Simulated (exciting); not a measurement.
# N K-edge absorption of Y2CN2O2, all-electron BSE, part 2 of 3

Wanted: the near-edge spectrum and the bound core excitons at the N K edge of Y2CN2O2.

exciting sodium; X-ray absorption, core-level Bethe-Salpeter equation, exchange and statically screened direct term, Tamm-Dancoff, all-electron LAPW+lo LDA.

So far. Step 3 (A richer basis for the empty states): Against the first ground state the total energy moves by -3 meV an atom and the gap by 0.00 eV.

## Step 4: Screening, kernels and BSE for N atom 5

The absorber has 1 C at 1.23 Å (terminal, site symmetry 3m).

Input file input.xml:

```
<input>
  <title>Y2CN2O2</title>
  <structure speciespath="." autormt="false" epslat="1.0e-5">
    <crystal>
      <basevect>6.9900763293 0.0000000000 0.0000000000</basevect>
      <basevect>-3.4950381646 6.0535836756 0.0000000000</basevect>
      <basevect>0.0000000000 0.0000000000 15.4368990958</basevect>
    </crystal>
    <species speciesfile="Y.xml" rmt="1.706">
      <atom coord="0.6666666667 0.3333333333 0.3224803200"/>
      <atom coord="0.3333333333 0.6666666667 0.6775196800"/>
    </species>
    <species speciesfile="O.xml" rmt="1.630">
      <atom coord="0.6666666667 0.3333333333 0.6033406700"/>
      <atom coord="0.3333333333 0.6666666667 0.3966593300"/>
    </species>
    <species speciesfile="N.xml" rmt="1.124">
      <atom coord="0.0000000000 0.0000000000 0.8498500600"/>
      <atom coord="0.0000000000 0.0000000000 0.1501499400"/>
    </species>
    <species speciesfile="C.xml" rmt="1.124">
      <atom coord="0.0000000000 0.0000000000 0.0000000000"/>
    </species>
  </structure>
  <groundstate do="skip" xctype="LDA_PW" ngridk="5 5 2" rgkmax="6.5" gmaxvr="15" nempty="8" swidth="0.001" maxscl="100" epsengy="1e-5"/>
  <xs xstype="BSE" ngridk="4 4 2" ngridq="4 4 2" vkloff="0.097 0.273 0.493" rgkmax="6.5" nempty="48" gqmax="3" lmaxapwwf="5" lmaxemat="2" broad="0.01654" tevout="true">
    <energywindow intv="13.340 14.956" points="439"/>
    <screening screentype="full" nempty="73"/>
    <BSE xas="true" xasspecies="3" xasatom="1" xasedge="K" bsetype="singlet" nstlxas="1 44"/>
    <qpointset>
      <qpoint>0 0 0</qpoint>
    </qpointset>
    <plan>
      <doonly task="xsgeneigvec"/>
      <doonly task="writepmatxs"/>
      <doonly task="scrgeneigvec"/>
      <doonly task="scrwritepmat"/>
      <doonly task="screen"/>
      <doonly task="scrcoulint"/>
      <doonly task="exccoulint"/>
    </plan>
  </xs>
</input>
```

Input file input.xml for the last start (plan only):

```
  <plan>
    <doonly task="bse"/>
  </plan>
```

Started as:

```
> OMP_NUM_THREADS=1 mpirun -n 4 exciting
> OMP_NUM_THREADS=4 exciting
```

Numbers of over 12 decimals in the logs are rounded to 6 here.

What it wrote:

```text
| EXCITING SODIUM started for task xsgeneigvec ( 301)                          =
One-shot GS runs for BSE calculations
One-shot GS runs for k+qmt/2 grids
Info(xsgeneigvec): Generating eigenvectors for Q-point      1
Info(xsgeneigvec): Generation of eigenvectors finished
| EXCITING SODIUM started for task writepmatxs ( 320)                          =
Info(writepmatxs): Momentum matrix elements finished
| EXCITING SODIUM started for task scrgeneigvec ( 401)                         =
One-shot GS runs for BSE calculations
One-shot GS runs for k+qmt/2 grids
Info(xsgeneigvec): Generating eigenvectors for Q-point      1
Using screening GS parameters.
Info(xsgeneigvec): Generation of eigenvectors finished
| EXCITING SODIUM started for task scrwritepmat ( 420)                         =
Info(writepmatxs): Momentum matrix elements finished
Info(scrwritepmat): Momentum matrix elements for screening finished
| EXCITING SODIUM started for task screen ( 430)                               =
Info(screenlauncher): Calculating screening for unshifted q-grid.
Info(screenlauncher): Number of q points:       8
Info(screenlauncher): lowest (partially)  unoccupied state:     25
Info(screenlauncher): highest (partially) occupied state  :     24
Info(screenlauncher): number of occupied states considered:   24
Info(screenlauncher): number of unoccupied states considered:   74
Info(screenlauncher): Starting loop over q-points
Info(screenlauncher): Screening for unshifted q-grid finished
Info(screenlauncher): Screening finished
| EXCITING SODIUM started for task scrcoulint ( 440)                           =
Info(scrcoulintlauncher): Setting up screened Coulomb interaction matrix W.
Info(scrcoulintlauncher): Using momentum transfer vectors from list :   1 to  1
Info(scrcoulintlauncher): Calculating screened Coulomb interaction matrix W
Info(scrcoulintlauncher): Momentum transfer list index: iqmt=  1
Info(scrcoulintlauncher): Momentum transfer: vqmtl=   0.000   0.000   0.000
Info(scrcoulintlauncher): Calculating RR block of W
Info(scrcoulint): Inspecting occupations...
Info(setranges_modxs): Number of non-reduced k-points:       32
Info(setranges_modxs): Number of states considered:       73
Info(setranges_modxs): Number of (partially) occupied states:        2
Info(setranges_modxs): Highest (partially) occupied states:       24
Info(setranges_modxs): Number of (partially) unoccupied states:       49
Info(setranges_modxs): Lowest (partially) unoccupied states:       25
Info(scrcoulint): Selecting transitions...
Info(select_transitions): Inspecting transitions in the  band interval:
  lowest occupied state:   1
  highest occupied state:   2
  lowest unoccupied state:  25
  highest unoccupied state:  68
  Opening gap with a scissor of:      0.000/H      0.000/eV
Info(select_transitions): Number of participating transitions:    2816
Info(scrcoulint): Size of file SCCLI will be about     0.060928 GB
Info(scrcoulint): Using q-grid
Info(scrcoulint): Number of reduced q-points:      8
Info(scrcoulint): Number of non-reduced q-points:     32
Info(scrcoulint): Calculating W(G1,G2,qr) fourier coefficients
Info(scrcoulint): Calculating W matrix elements
Info(scrcoulintlauncher): Screened coulomb interaction finished for iqmt=   1
| EXCITING SODIUM started for task exccoulint ( 441)                           =
Info(exccoulintlauncher): Setting up exchange interaction matrix V.
Info(exccoulintlauncher): Using momentum transfer vectors from list :   1 to  1
Info(exccoulintlauncher):Calculating exchange interaction matrix V
Info(exccoulintlauncher): Momentum transfer list index: iqmt=  1
Info(exccoulintlauncher): Momentum transfer: vqmtl=   0.000   0.000   0.000
Info(exccoulintlauncher): Calculating RR block of V
Info(exccoulint): Inspecting occupations...
Info(setranges_modxs): Number of non-reduced k-points:       32
Info(setranges_modxs): Number of states considered:       73
Info(setranges_modxs): Number of (partially) occupied states:        2
Info(setranges_modxs): Highest (partially) occupied states:       24
Info(setranges_modxs): Number of (partially) unoccupied states:       49
Info(setranges_modxs): Lowest (partially) unoccupied states:       25
Info(exccoulint): Selecting transitions...
Info(select_transitions): Inspecting transitions in the  band interval:
  lowest occupied state:   1
  highest occupied state:   2
  lowest unoccupied state:  25
  highest unoccupied state:  68
  Opening gap with a scissor of:      0.000/H      0.000/eV
Info(select_transitions): Number of participating transitions:    2816
Info(exccoulint): Size of file EXCLI will be about     0.060928 GB
Info(exccoulint): Generating plane wave matrix elements for momentum transfer iqmt=   1
  Timing (in seconds)	   :     426.367
Info(exccoulint): Generating V matrix elements
Info(exccoulint): Zeroing Coulomb potential at G+qmt index:  1
Info(exccoulintlauncher): Exchange interaction finished for iqmt=   1
| EXCITING SODIUM started for task bse ( 445)                                  =
Info(bselauncher): Init time:    0.974646
Info(bselauncher): Setting up and diagonalizing BSE Hamiltonian.
Info(bselauncher): Using momentum transfer vectors from list :   1 to  1
Info(bselauncher): Distributing qmt-points over   1 processes.
Info(bselauncher): BSE type: singlet
Info(bselauncher): Momentum transfer list index: iqmt=  1
Info(bselauncher): Momentum transfer: vqmtl=   0.000   0.000   0.000
Info(bse): Inspecting occupations...
Info(setranges_modxs): Number of non-reduced k-points:       32
Info(setranges_modxs): Number of states considered:       73
Info(setranges_modxs): Number of (partially) occupied states:        2
Info(setranges_modxs): Highest (partially) occupied states:       24
Info(setranges_modxs): Number of (partially) unoccupied states:       49
Info(setranges_modxs): Lowest (partially) unoccupied states:       25
Info(select_transitions): Inspecting transitions in the  band interval:
  lowest occupied state:   1
  highest occupied state:   2
  lowest unoccupied state:  25
  highest unoccupied state:  68
  Opening gap with a scissor of:      0.000/H      0.000/eV
Info(select_transitions): Number of participating transitions:    2816
Info(bse): Selecting transitions...
Info(bse):bsegap (eV):   375.219154
Info(bse): Assembling BSE matrix
  RR/RA blocks of global BSE-Hamiltonian:
  Size of the Hamiltonian:    2816
  Number of k-points:      32
  Distributing matrix to   1 processes
  Local matrix shape   2816 x  2816
Info(bse): max local RAM needed for BSE matrices ~     0.118164 GB
Info(setup_bse_block): Setting up RR part of hamiltonian
Info(setup_bse_block): Singlet spin state
Info(bse): Diagonalizing RR Hamiltonian (TDA)
Info(bse): Invoking Lapack routine ZHEEVR
      2816 eigen solutions found in the interval:
         i1=       1 i2=    2816
Info(bse): Writing excition energies and oscillator strengths to text file.
Info(makespectrum_dist): Making spectrum using formula for coupling with time reversed AR basis.
Info(makespectrum_dist): Using formalism for vanishing momentum transfer.
Info(writederived): Writing quantities derived from the macroscopic dielectric function.
Info(bselauncher): Spectrum finished for iqmt=  1
Info(bselauncher): All done for BSE type singlet
```

Run time: 24 min. Hardware: 4 MPI ranks of Arm Neoverse V1, shared host.

Wall time by task: xsgeneigvec 2.1 min, writepmatxs 9.1 s, scrgeneigvec 2.1 min, scrwritepmat 13 s, screen 3.9 min, scrcoulint 8.3 min, exccoulint 7.2 min, bse 14 s.

The N K spectrum of N atom 5 (energy from the Kohn–Sham onset, core level to the lowest empty state found on the meshes used, 374.99 eV; the ground-state mesh sets it, and the shifted mesh has its lowest transition 0.23 eV above it; Im ε scaled to the maximum of the singlet run; cut below the end of the band set):

| E (eV) | isotropic | ε ⊥ c | ε ∥ c |
| --- | --- | --- | --- |
| -5.0 | 0.02 | 0.03 | 0.01 |
| -4.5 | 0.03 | 0.04 | 0.01 |
| -4.0 | 0.04 | 0.05 | 0.01 |
| -3.5 | 0.05 | 0.07 | 0.01 |
| -3.0 | 0.08 | 0.11 | 0.02 |
| -2.5 | 0.14 | 0.20 | 0.02 |
| -2.0 | 0.32 | 0.47 | 0.04 |
| -1.5 | 0.87 | 1.27 | 0.08 |
| -1.0 | 0.70 | 0.98 | 0.14 |
| -0.5 | 0.32 | 0.42 | 0.10 |
| 0.0 | 0.27 | 0.36 | 0.09 |
| 0.5 | 0.31 | 0.41 | 0.10 |
| 1.0 | 0.32 | 0.41 | 0.13 |
| 1.5 | 0.28 | 0.33 | 0.18 |
| 2.0 | 0.27 | 0.27 | 0.25 |
| 2.5 | 0.31 | 0.25 | 0.43 |
| 3.0 | 0.35 | 0.27 | 0.52 |
| 3.5 | 0.38 | 0.37 | 0.39 |
| 4.0 | 0.40 | 0.39 | 0.41 |
| 4.5 | 0.38 | 0.32 | 0.50 |
| 5.0 | 0.29 | 0.21 | 0.44 |
| 5.5 | 0.28 | 0.16 | 0.52 |
| 6.0 | 0.34 | 0.13 | 0.76 |
| 6.5 | 0.28 | 0.13 | 0.59 |
| 7.0 | 0.19 | 0.14 | 0.30 |
| 7.5 | 0.14 | 0.12 | 0.18 |
| 8.0 | 0.12 | 0.11 | 0.15 |
| 8.5 | 0.12 | 0.12 | 0.12 |
| 9.0 | 0.10 | 0.11 | 0.09 |
| 9.5 | 0.08 | 0.08 | 0.07 |
| 10.0 | 0.08 | 0.09 | 0.07 |
| 10.5 | 0.08 | 0.09 | 0.06 |
| 11.0 | 0.08 | 0.09 | 0.06 |
| 11.5 | 0.08 | 0.10 | 0.06 |
| 12.0 | 0.08 | 0.10 | 0.05 |
| 12.5 | 0.09 | 0.11 | 0.07 |
| 13.0 | 0.09 | 0.09 | 0.07 |
| 13.5 | 0.08 | 0.08 | 0.07 |
| 14.0 | 0.08 | 0.08 | 0.07 |
| 14.5 | 0.09 | 0.10 | 0.09 |
| 15.0 | 0.11 | 0.11 | 0.11 |
| 15.5 | 0.11 | 0.11 | 0.11 |
| 16.0 | 0.10 | 0.11 | 0.09 |
| 16.5 | 0.11 | 0.12 | 0.09 |
| 17.0 | 0.11 | 0.11 | 0.09 |
| 17.5 | 0.10 | 0.11 | 0.08 |
| 18.0 | 0.10 | 0.12 | 0.08 |
| 18.5 | 0.11 | 0.13 | 0.08 |
| 19.0 | 0.12 | 0.14 | 0.08 |
| 19.5 | 0.11 | 0.12 | 0.08 |
| 20.0 | 0.11 | 0.11 | 0.09 |
| 20.5 | 0.10 | 0.09 | 0.11 |

Maxima (height): -1.3 eV (1.00), 0.7 eV (0.32), 3.9 eV (0.40) and 6.0 eV (0.34).

The Hamiltonian has 2816 rows. The lowest groups of eigenvalues and the brightest ones, on the scale above (the program counts from the shifted mesh's onset, 0.23 eV higher). Core spinors bring spin-forbidden partners, so dark means forbidden by spin or by symmetry, and the shifted mesh splits states that symmetry would keep together:

| energy (eV) | states within 10 meV | relative strength |
| --- | --- | --- |
| -1.421 | 2 | dark |
| -1.328 | 2 | 1.00 |
| -1.054 | 1 | dark |
| -1.042 | 1 | 0.040 |
| -0.294 | 2 | 0.0063 |
| -0.242 | 2 | 2.1e-4 |
| 2.740 | 2 | 0.023 |
| 4.457 | 2 | 0.022 |
| 6.123 | 1 | 0.089 |
| 6.429 | 2 | 0.024 |
| 6.461 | 2 | 0.025 |

## Step 5: Independent particles

input.xml, as its differences from that of step 4:

```diff
@@ -28,3 +28,3 @@
     <screening screentype="full" nempty="73"/>
-    <BSE xas="true" xasspecies="3" xasatom="1" xasedge="K" bsetype="singlet" nstlxas="1 44"/>
+    <BSE xas="true" xasspecies="3" xasatom="1" xasedge="K" bsetype="IP" nstlxas="1 44"/>
     <qpointset>
@@ -33,9 +33,3 @@
     <plan>
-      <doonly task="xsgeneigvec"/>
-      <doonly task="writepmatxs"/>
-      <doonly task="scrgeneigvec"/>
-      <doonly task="scrwritepmat"/>
-      <doonly task="screen"/>
-      <doonly task="scrcoulint"/>
-      <doonly task="exccoulint"/>
+      <doonly task="bse"/>
     </plan>
```

Started as:

```
> OMP_NUM_THREADS=4 exciting
```

What it wrote:

```text
| EXCITING SODIUM started for task bse ( 445)                                  =
Info(bselauncher): Init time:    0.965838
Info(bselauncher): Setting up and diagonalizing BSE Hamiltonian.
Info(bselauncher): Using momentum transfer vectors from list :   1 to  1
Info(bselauncher): Distributing qmt-points over   1 processes.
Info(bselauncher): BSE type: IP
Info(bselauncher): Momentum transfer list index: iqmt=  1
Info(bselauncher): Momentum transfer: vqmtl=   0.000   0.000   0.000
Info(bse): Inspecting occupations...
Info(setranges_modxs): Number of non-reduced k-points:       32
[...]
highest unoccupied state:  68
  Opening gap with a scissor of:      0.000/H      0.000/eV
Info(select_transitions): Number of participating transitions:    2816
Info(bse): Selecting transitions...
Info(bse):bsegap (eV):   375.219154
Info(bse): IP requested, nothing much to do
Info(bse): Writing excition energies and oscillator strengths to text file.
Info(makespectrum_dist): Making spectrum using formula for coupling with time reversed AR basis.
Info(makespectrum_dist): Using formalism for vanishing momentum transfer.
Info(writederived): Writing quantities derived from the macroscopic dielectric function.
Info(bselauncher): Spectrum finished for iqmt=  1
Info(bselauncher): All done for BSE type IP
```

Elapsed: 3 s, on 4 threads.

Maxima (height): 2.8 eV (0.36), 6.2 eV (0.43), 9.5 eV (0.44), 13.6 eV (0.15) and 17.6 eV (0.15); 1 lower ones aren't listed. Against the singlet run the r.m.s. difference is 79 %. Moving the earlier curve by +3.9 eV leaves 44 %. The highest maximum lies at 9.5 eV (0.44), against -1.3 eV (1.00).

## Step 6: Exchange alone

input.xml, as its differences from that of step 5:

```diff
@@ -28,3 +28,3 @@
     <screening screentype="full" nempty="73"/>
-    <BSE xas="true" xasspecies="3" xasatom="1" xasedge="K" bsetype="IP" nstlxas="1 44"/>
+    <BSE xas="true" xasspecies="3" xasatom="1" xasedge="K" bsetype="RPA" nstlxas="1 44"/>
     <qpointset>
```

Started as:

```
> OMP_NUM_THREADS=4 exciting
```

What it wrote:

```text
| EXCITING SODIUM started for task bse ( 445)                                  =
Info(bselauncher): Init time:    0.964250
Info(bselauncher): Setting up and diagonalizing BSE Hamiltonian.
Info(bselauncher): Using momentum transfer vectors from list :   1 to  1
Info(bselauncher): Distributing qmt-points over   1 processes.
Info(bselauncher): BSE type: RPA
Info(bselauncher): Momentum transfer list index: iqmt=  1
Info(bselauncher): Momentum transfer: vqmtl=   0.000   0.000   0.000
Info(bse): Inspecting occupations...
Info(setranges_modxs): Number of non-reduced k-points:       32
[...]
Info(setup_bse_block): Setting up RR part of hamiltonian
Info(setup_bse_block): Using RPA approximation
Info(bse): Diagonalizing RR Hamiltonian (TDA)
Info(bse): Invoking Lapack routine ZHEEVR
      2816 eigen solutions found in the interval:
         i1=       1 i2=    2816
Info(bse): Writing excition energies and oscillator strengths to text file.
Info(makespectrum_dist): Making spectrum using formula for coupling with time reversed AR basis.
Info(makespectrum_dist): Using formalism for vanishing momentum transfer.
Info(writederived): Writing quantities derived from the macroscopic dielectric function.
Info(bselauncher): Spectrum finished for iqmt=  1
Info(bselauncher): All done for BSE type RPA
```

Wall time 15 s (4 threads).

Maxima (height): 2.9 eV (0.35), 6.3 eV (0.44), 9.6 eV (0.45), 13.6 eV (0.16) and 17.6 eV (0.15); 1 lower ones aren't listed. The spectrum differs from the independent-particle run by 5 % r.m.s.

## Step 7: Broadening

Changed against the first singlet run: half width (eV) from 0.45 to 1.35.

input.xml, as its differences from that of step 6:

```diff
@@ -25,6 +25,6 @@
   <groundstate do="skip" xctype="LDA_PW" ngridk="5 5 2" rgkmax="6.5" gmaxvr="15" nempty="8" swidth="0.001" maxscl="100" epsengy="1e-5"/>
-  <xs xstype="BSE" ngridk="4 4 2" ngridq="4 4 2" vkloff="0.097 0.273 0.493" rgkmax="6.5" nempty="48" gqmax="3" lmaxapwwf="5" lmaxemat="2" broad="0.01654" tevout="true">
+  <xs xstype="BSE" ngridk="4 4 2" ngridq="4 4 2" vkloff="0.097 0.273 0.493" rgkmax="6.5" nempty="48" gqmax="3" lmaxapwwf="5" lmaxemat="2" broad="0.04961" tevout="true">
     <energywindow intv="13.340 14.956" points="439"/>
     <screening screentype="full" nempty="73"/>
-    <BSE xas="true" xasspecies="3" xasatom="1" xasedge="K" bsetype="RPA" nstlxas="1 44"/>
+    <BSE xas="true" xasspecies="3" xasatom="1" xasedge="K" bsetype="singlet" nstlxas="1 44"/>
     <qpointset>
```

Started as:

```
> OMP_NUM_THREADS=4 exciting
```

What it wrote:

```text
| EXCITING SODIUM started for task bse ( 445)                                  =
Info(bselauncher): Init time:    0.963854
Info(bselauncher): Setting up and diagonalizing BSE Hamiltonian.
Info(bselauncher): Using momentum transfer vectors from list :   1 to  1
Info(bselauncher): Distributing qmt-points over   1 processes.
Info(bselauncher): BSE type: singlet
Info(bselauncher): Momentum transfer list index: iqmt=  1
Info(bselauncher): Momentum transfer: vqmtl=   0.000   0.000   0.000
Info(bse): Inspecting occupations...
[...]
Info(setup_bse_block): Setting up RR part of hamiltonian
Info(setup_bse_block): Singlet spin state
Info(bse): Diagonalizing RR Hamiltonian (TDA)
Info(bse): Invoking Lapack routine ZHEEVR
      2816 eigen solutions found in the interval:
         i1=       1 i2=    2816
Info(bse): Writing excition energies and oscillator strengths to text file.
Info(makespectrum_dist): Making spectrum using formula for coupling with time reversed AR basis.
Info(makespectrum_dist): Using formalism for vanishing momentum transfer.
Info(writederived): Writing quantities derived from the macroscopic dielectric function.
Info(bselauncher): Spectrum finished for iqmt=  1
Info(bselauncher): All done for BSE type singlet
```

Wall time 15 s (4 threads).

Against the singlet run the r.m.s. difference is 36 %. The highest maximum lies at -1.2 eV (0.40), against -1.3 eV (1.00). Only the width of each line changes; the area stays. A table step wider than the lines misses their tops.

| E (eV) | first run | this run |
| --- | --- | --- |
| -11.0 | 0.00 | 0.01 |
| -10.0 | 0.01 | 0.01 |
| -9.0 | 0.01 | 0.02 |
| -8.0 | 0.01 | 0.02 |
| -7.0 | 0.01 | 0.03 |
| -6.0 | 0.01 | 0.04 |
| -5.0 | 0.02 | 0.06 |
| -4.0 | 0.04 | 0.09 |
| -3.0 | 0.08 | 0.16 |
| -2.0 | 0.32 | 0.31 |
| -1.0 | 0.70 | 0.40 |
| 0.0 | 0.27 | 0.32 |
| 1.0 | 0.32 | 0.29 |
| 2.0 | 0.27 | 0.29 |
| 3.0 | 0.35 | 0.31 |
| 4.0 | 0.40 | 0.31 |
| 5.0 | 0.29 | 0.28 |
| 6.0 | 0.34 | 0.25 |
| 7.0 | 0.19 | 0.20 |
| 8.0 | 0.12 | 0.15 |
| 9.0 | 0.10 | 0.12 |
| 10.0 | 0.08 | 0.10 |
| 11.0 | 0.08 | 0.10 |
| 12.0 | 0.08 | 0.09 |
| 13.0 | 0.09 | 0.09 |
| 14.0 | 0.08 | 0.09 |
| 15.0 | 0.11 | 0.10 |
| 16.0 | 0.10 | 0.10 |
| 17.0 | 0.11 | 0.10 |
| 18.0 | 0.10 | 0.10 |
| 19.0 | 0.12 | 0.10 |
| 20.0 | 0.11 | 0.10 |

(Continued in part 3 of 3.)

[Banner, clock and machine lines of the logs are left out without a mark of their own.]

[Logs are printed without paths, hosts, clocks, repeated set-up lines and the standing remarks that a program may print on its own settings, such as how far it seeks lower states.]

[Hosts, paths, dates, database ids (printed as entryN), source tags and the programs' standing remarks are cut or masked in the printed files.]
